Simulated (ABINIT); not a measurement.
# CsI (Pm-3m): G0W0 in ABINIT against the k mesh, part 2 of 2

How does the gap of CsI (Pm-3m) converge in the k mesh?

ABINIT 10.8.3; PBE and many-body steps on it, plane waves. Known limits of the many-body steps: not at the basis limit; no spin-orbit coupling.

So far. Step 4 (Empty states on the mesh, 6×6×6 mesh, 128 bands): On this mesh the gap is 3.883 eV. Step 5 (Screening, 2×2×2 mesh, 118 bands, screening to 130.6 eV): Local fields lower ε∞ by 16 %. On a Γ-centred mesh this coarse the value itself is usually too large, while a short band sum pulls it down.

## 8. 4×4×4

The self-energy is evaluated for the states that the input lists, and the levels follow from it, in one-shot runs by the linearised quasiparticle equation.

This step: G0W0 on PBE, plane waves, norm-conserving pseudopotentials.

File run.abi:

```
acell 3*1.0 Angstrom
rprim 
  4.566700000000 0.000000000000 0.000000000000
  0.000000000000 4.566700000000 0.000000000000
  0.000000000000 0.000000000000 4.566700000000
ntypat 2
znucl 55 53
natom 2
typat 1 2
xred 
  0.000000000000 0.000000000000 0.000000000000
  0.500000000000 0.500000000000 0.500000000000
pp_dirpath "pseudos"
pseudos "Cs.upf, I.upf"
ecut 31
ngkpt 4 4 4
nshiftk 1
shiftk 0 0 0
kptopt 1
chksymbreak 0
istwfk *1
occopt 1
irdwfk 1
optdriver 4
nband 118
gwcalctyp 0
ecutsigx 31
symsigma 1
nkptgw 2
kptgw 
  0.5000000000 0.5000000000 0.0000000000
  0.0000000000 0.0000000000 0.0000000000
bdgw 
  6 10
  6 11
ecuteps 4.8
irdscr 1
ppmodel 1
indata_prefix "in"
outdata_prefix "out"
tmpdata_prefix "tmp"
```

Launch:

```console
$ OMP_NUM_THREADS=1 mpirun -n 4 abinit run.abi > log
```

Numbers of over 12 decimals in the logs are rounded to 6 here.

The log of the run:

```text
.Version 10.8.3 of ABINIT. v10.8.2 released Aug 2026.

 Symmetries : space group Pm -3 m (#221); Bravais cP (primitive cubic)
[... echo of the input left out ...]
== DATASET  1 ==================================================================
-   mpi_nproc: 4, omp_nthreads: 1 (-1 if OMP is not activated)

--- !DatasetInfo
iteration_state: {dtset: 1, }
dimensions: {natom: 2, nkpt: 10, mband: 118, nsppol: 1, nspinor: 1, nspden: 1, mpw: 5400, }
cutoff_energies: {ecut:  31.0, pawecutdg:  -1.0, }
electrons: {nelect:   1.60000000E+01, charge:   0.00000000E+00, occopt:   1.00000000E+00, tsmear:   1.00000000E-02, }

 SIGMA: Calculation of the GW corrections

 Based on a program developped by R.W. Godby, V. Olevano, G. Onida, and L. Reining.
 Incorporated in ABINIT by V. Olevano, G.-M. Rignanese, and M. Torrent.
.Using double precision arithmetic ; gwpc =  8

[... cell and pseudopotentials left out ...]
--------------------------------------------------------------------------------

 ==== K-mesh for the wavefunctions ====
 Number of points in the irreducible wedge :    10
[... list of points left out ...]
 Together with 48 symmetry operations and time-reversal symmetry
 yields    64 points in the full Brillouin Zone.

 ==== Q-mesh for screening function ====
 Number of points in the irreducible wedge :    10
[... list of points left out ...]
 Together with 48 symmetry operations and time-reversal symmetry
 yields    64 points in the full Brillouin Zone.

 vcoul_init : cutoff-mode = AUXILIARY_FUNCTION
 q-points for optical limit:   1
     1)      0.000010    0.000020    0.000030
 setmesh: FFT mesh size selected  =    45x   45x   45
          total number of points  =        91125

 Number of electrons calculated from density =   16.0000; Expected =   16.0000
[...]
number of omega for Sigma on real axis              0
 max omega for Sigma on real axis  [eV]           0.00
 zcut for avoiding poles [eV]                     0.10

 EPSILON^-1 parameters (SCR file):
 dimension of the eps^-1 matrix on file            341
 dimension of the eps^-1 matrix used               341
 number of plane-waves for wavefunctions          5257
 number of bands                                   118
 number of q-points in IBZ                          10
 number of frequencies                               2
 number of real frequencies                          1
 number of imag frequencies                          1

 matrix elements of self-energy operator (all in [eV])

 Perturbative Calculation

--- !SelfEnergy_ee
iteration_state: {dtset: 1, }
kpoint     : [   0.500,    0.500,    0.000, ]
spin       : 1
KS_gap     :    4.255
QP_gap     :    5.995
Delta_QP_KS:    1.740
data: !SigmaeeData |
     Band     E0 <VxcDFT>   SigX SigC(E0)      Z dSigC/dE  Sig(E)    E-E0       E
        6   0.521 -10.693 -14.016   1.666   0.798  -0.254 -12.014  -1.322  -0.801
        7   0.521 -10.693 -14.016   1.666   0.798  -0.254 -12.014  -1.322  -0.801
        8   1.377 -11.175 -14.175   1.511   0.802  -0.247 -12.369  -1.194   0.183
[...]
--- !SelfEnergy_ee
iteration_state: {dtset: 1, }
kpoint     : [   0.000,    0.000,    0.000, ]
spin       : 1
KS_gap     :    3.968
QP_gap     :    5.694
Delta_QP_KS:    1.726
data: !SigmaeeData |
     Band     E0 <VxcDFT>   SigX SigC(E0)      Z dSigC/dE  Sig(E)    E-E0       E
[...]
10   5.570  -6.929  -3.251  -2.999   0.841  -0.190  -6.358   0.571   6.141
       11   5.570  -6.929  -3.251  -2.999   0.841  -0.190  -6.358   0.571   6.141

== END DATASET(S) ==============================================================
================================================================================

 -outvars: echo values of variables after computation  --------
           etotal      0.0000000000E+00
            nband         118
             nkpt          10
          spgroup         221
 [... the other variables as echoed above ...]

 Calculation completed.
```

Elapsed: 23 s, on 4 MPI ranks of Intel Xeon Platinum 8488C (Sapphire Rapids), shared host; peak memory 1.4 GiB.

This step gave:

```
G0W0 gap on the points computed              : 5.596 eV
starting gap on the mesh                     : 3.883 eV
k of the valence top                         : 0.5, 0.5, 0
k of the conduction bottom                   : 0, 0, 0
Z at the valence top                         : 0.802
Z at the conduction bottom                   : 0.845
least direct G0W0 gap on the computed points : 5.694 eV
```

The gap on the mesh goes from 3.88 eV to 5.60 eV, a correction of +1.71 eV.

## 9. Screening, 6×6×6 mesh, 118 bands, screening to 130.6 eV

This step: RPA screening on PBE, plane waves, norm-conserving pseudopotentials.

Edit run.abi of step 8 so:

```diff
@@ -15,3 +15,3 @@
 ecut 31
-ngkpt 4 4 4
+ngkpt 6 6 6
 nshiftk 1
@@ -23,17 +23,8 @@
 irdwfk 1
-optdriver 4
+optdriver 3
 nband 118
-gwcalctyp 0
-ecutsigx 31
-symsigma 1
-nkptgw 2
-kptgw 
-  0.5000000000 0.5000000000 0.0000000000
-  0.0000000000 0.0000000000 0.0000000000
-bdgw 
-  6 10
-  6 11
 ecuteps 4.8
-irdscr 1
-ppmodel 1
+inclvkb 2
+awtr 1
+symchi 1
 indata_prefix "in"
```

The log of the run:

```text
.Version 10.8.3 of ABINIT. v10.8.2 released Aug 2026.

 Symmetries : space group Pm -3 m (#221); Bravais cP (primitive cubic)
[... echo of the input left out ...]
== DATASET  1 ==================================================================
-   mpi_nproc: 4, omp_nthreads: 1 (-1 if OMP is not activated)

--- !DatasetInfo
iteration_state: {dtset: 1, }
dimensions: {natom: 2, nkpt: 20, mband: 118, nsppol: 1, nspinor: 1, nspden: 1, mpw: 5400, }
cutoff_energies: {ecut:  31.0, pawecutdg:  -1.0, }
[...]
--------------------------------------------------------------------------------
[... chi0 elements left out ...]
 For q-point:  0.000010 0.000020 0.000030
  dielectric constant =   3.0675
  dielectric constant without local fields =   3.7427

  Average fulfillment of the sum rule on Im[epsilon] for q-point    1 :     89.72  [%]
[... wings left out ...]
  q-point number  2        q = ( 0.166667, 0.000000, 0.000000) [r.l.u.]
--------------------------------------------------------------------------------
[... chi0 elements left out ...]
  Average fulfillment of the sum rule on Im[epsilon] for q-point    2 :    106.09  [%]

 [... 18 further q-points ...]
```

It took 3.7 min on 4 MPI ranks; peak memory 2.3 GiB; 15 min of CPU time.

Numbers from this step:

```yaml
eps_infinity_with_local_fields_on_this_mesh_along_the_program_s_q_direction: 3.067
the_same_without_local_fields: 3.743
plasma_frequency: 15.22 eV
plane_waves_in_the_screening_matrix: 341
```

## 10. 6×6×6

This step: G0W0 on PBE, plane waves, norm-conserving pseudopotentials.

Edit run.abi of step 9 so:

```diff
@@ -23,8 +23,17 @@
 irdwfk 1
-optdriver 3
+optdriver 4
 nband 118
+gwcalctyp 0
+ecutsigx 31
+symsigma 1
+nkptgw 2
+kptgw 
+  0.5000000000 0.5000000000 0.0000000000
+  0.0000000000 0.0000000000 0.0000000000
+bdgw 
+  6 10
+  6 11
 ecuteps 4.8
-inclvkb 2
-awtr 1
-symchi 1
+irdscr 1
+ppmodel 1
 indata_prefix "in"
```

The log of the run:

```text
.Version 10.8.3 of ABINIT. v10.8.2 released Aug 2026.

 Symmetries : space group Pm -3 m (#221); Bravais cP (primitive cubic)
[... echo of the input left out ...]
== DATASET  1 ==================================================================
-   mpi_nproc: 4, omp_nthreads: 1 (-1 if OMP is not activated)

--- !DatasetInfo
iteration_state: {dtset: 1, }
dimensions: {natom: 2, nkpt: 20, mband: 118, nsppol: 1, nspinor: 1, nspden: 1, mpw: 5400, }
cutoff_energies: {ecut:  31.0, pawecutdg:  -1.0, }
[...]
Band     E0 <VxcDFT>   SigX SigC(E0)      Z dSigC/dE  Sig(E)    E-E0       E
[...]
10   5.570  -6.930  -3.272  -2.987   0.841  -0.189  -6.366   0.565   6.135
       11   5.570  -6.930  -3.272  -2.987   0.841  -0.189  -6.366   0.565   6.135

== END DATASET(S) ==============================================================
================================================================================

 -outvars: echo values of variables after computation  --------
           etotal      0.0000000000E+00
            nband         118
             nkpt          20
          spgroup         221
 [... the other variables as echoed above ...]

 Calculation completed.
```

Wall time 47 s (4 MPI ranks); peak memory 2.6 GiB.

This step gave:

```yaml
g0w0_gap_on_the_points_computed: 5.599 eV
starting_gap_on_the_mesh: 3.883 eV
k_of_the_valence_top: 0.5, 0.5, 0
k_of_the_conduction_bottom: 0, 0, 0
least_direct_g0w0_gap_on_the_computed_points: 5.696 eV
```

Against the run before, the gap moves by +0.003 eV.

## 11. The runs together

Times are wall times on 4 MPI ranks of Intel Xeon Platinum 8488C (Sapphire Rapids), shared host, good to a factor of about two. A run's time includes the screening step that it read.

```csv
run,mesh,bands,screening cutoff (eV),DFT gap (eV),gap on the mesh (eV),direct (eV),ε∞ used,time
2×2×2,2×2×2,118,130.6,3.883,5.416,5.506,3.98,17 s
4×4×4,4×4×4,118,130.6,3.883,5.596,5.694,3.12,61 s
6×6×6,6×6×6,118,130.6,3.883,5.599,5.696,3.07,4.5 min
```

## 12. Summary of results

* 2×2×2: 5.416 eV
* 4×4×4: 5.596 eV
* 6×6×6: 5.599 eV
* known limits: not at the basis limit; no spin-orbit coupling; coarse k mesh

What this shows: The setting moved: k mesh. From 2×2×2 to 6×6×6 the gap moves by +0.18 eV, for 15 times the time. It holds to 0.03 eV from 4×4×4 on. Bands and screening cutoff are coupled, so a series along one setting does not show full convergence. Bands and cutoff are finite, so the gap is not at the basis limit. The miss can reach some tenths of an eV and take either sign; the mesh is an error of its own. In the G0W0 runs levels were corrected at 2 k points alone, so a gap called «on the mesh» is the least over those, and an edge elsewhere would be missed. The 2×2×2 mesh is coarse for this cell, which bears on the long-range parts of exchange and screening. The many-body steps are scalar-relativistic: spin-orbit coupling is not in them.

[Paths, hosts, dates, memory and timing lines, banners, echoed tables and standing remarks are left out of the program output.]

[Logs are printed without paths, hosts, clocks, repeated set-up lines and the standing remarks that a program may print on its own settings, such as how far it seeks lower states.]

[Runs of the session that timed out or met a known fault of the program may be left out.]

[Hosts, paths, dates, database ids (printed as entryN), source tags and the programs' standing remarks are cut or masked in the printed files.]

[G0W0 gaps are taken among the corrected bands and points alone; a level outside them can change the order at an edge.]

[Where the unnamed code stands beside ABINIT at settings called matched, ABINIT's density can come from a denser mesh and the files from another edition; pairs whose starting gaps differed by over 0.03 eV were left out, so agreement reads better than it is.]
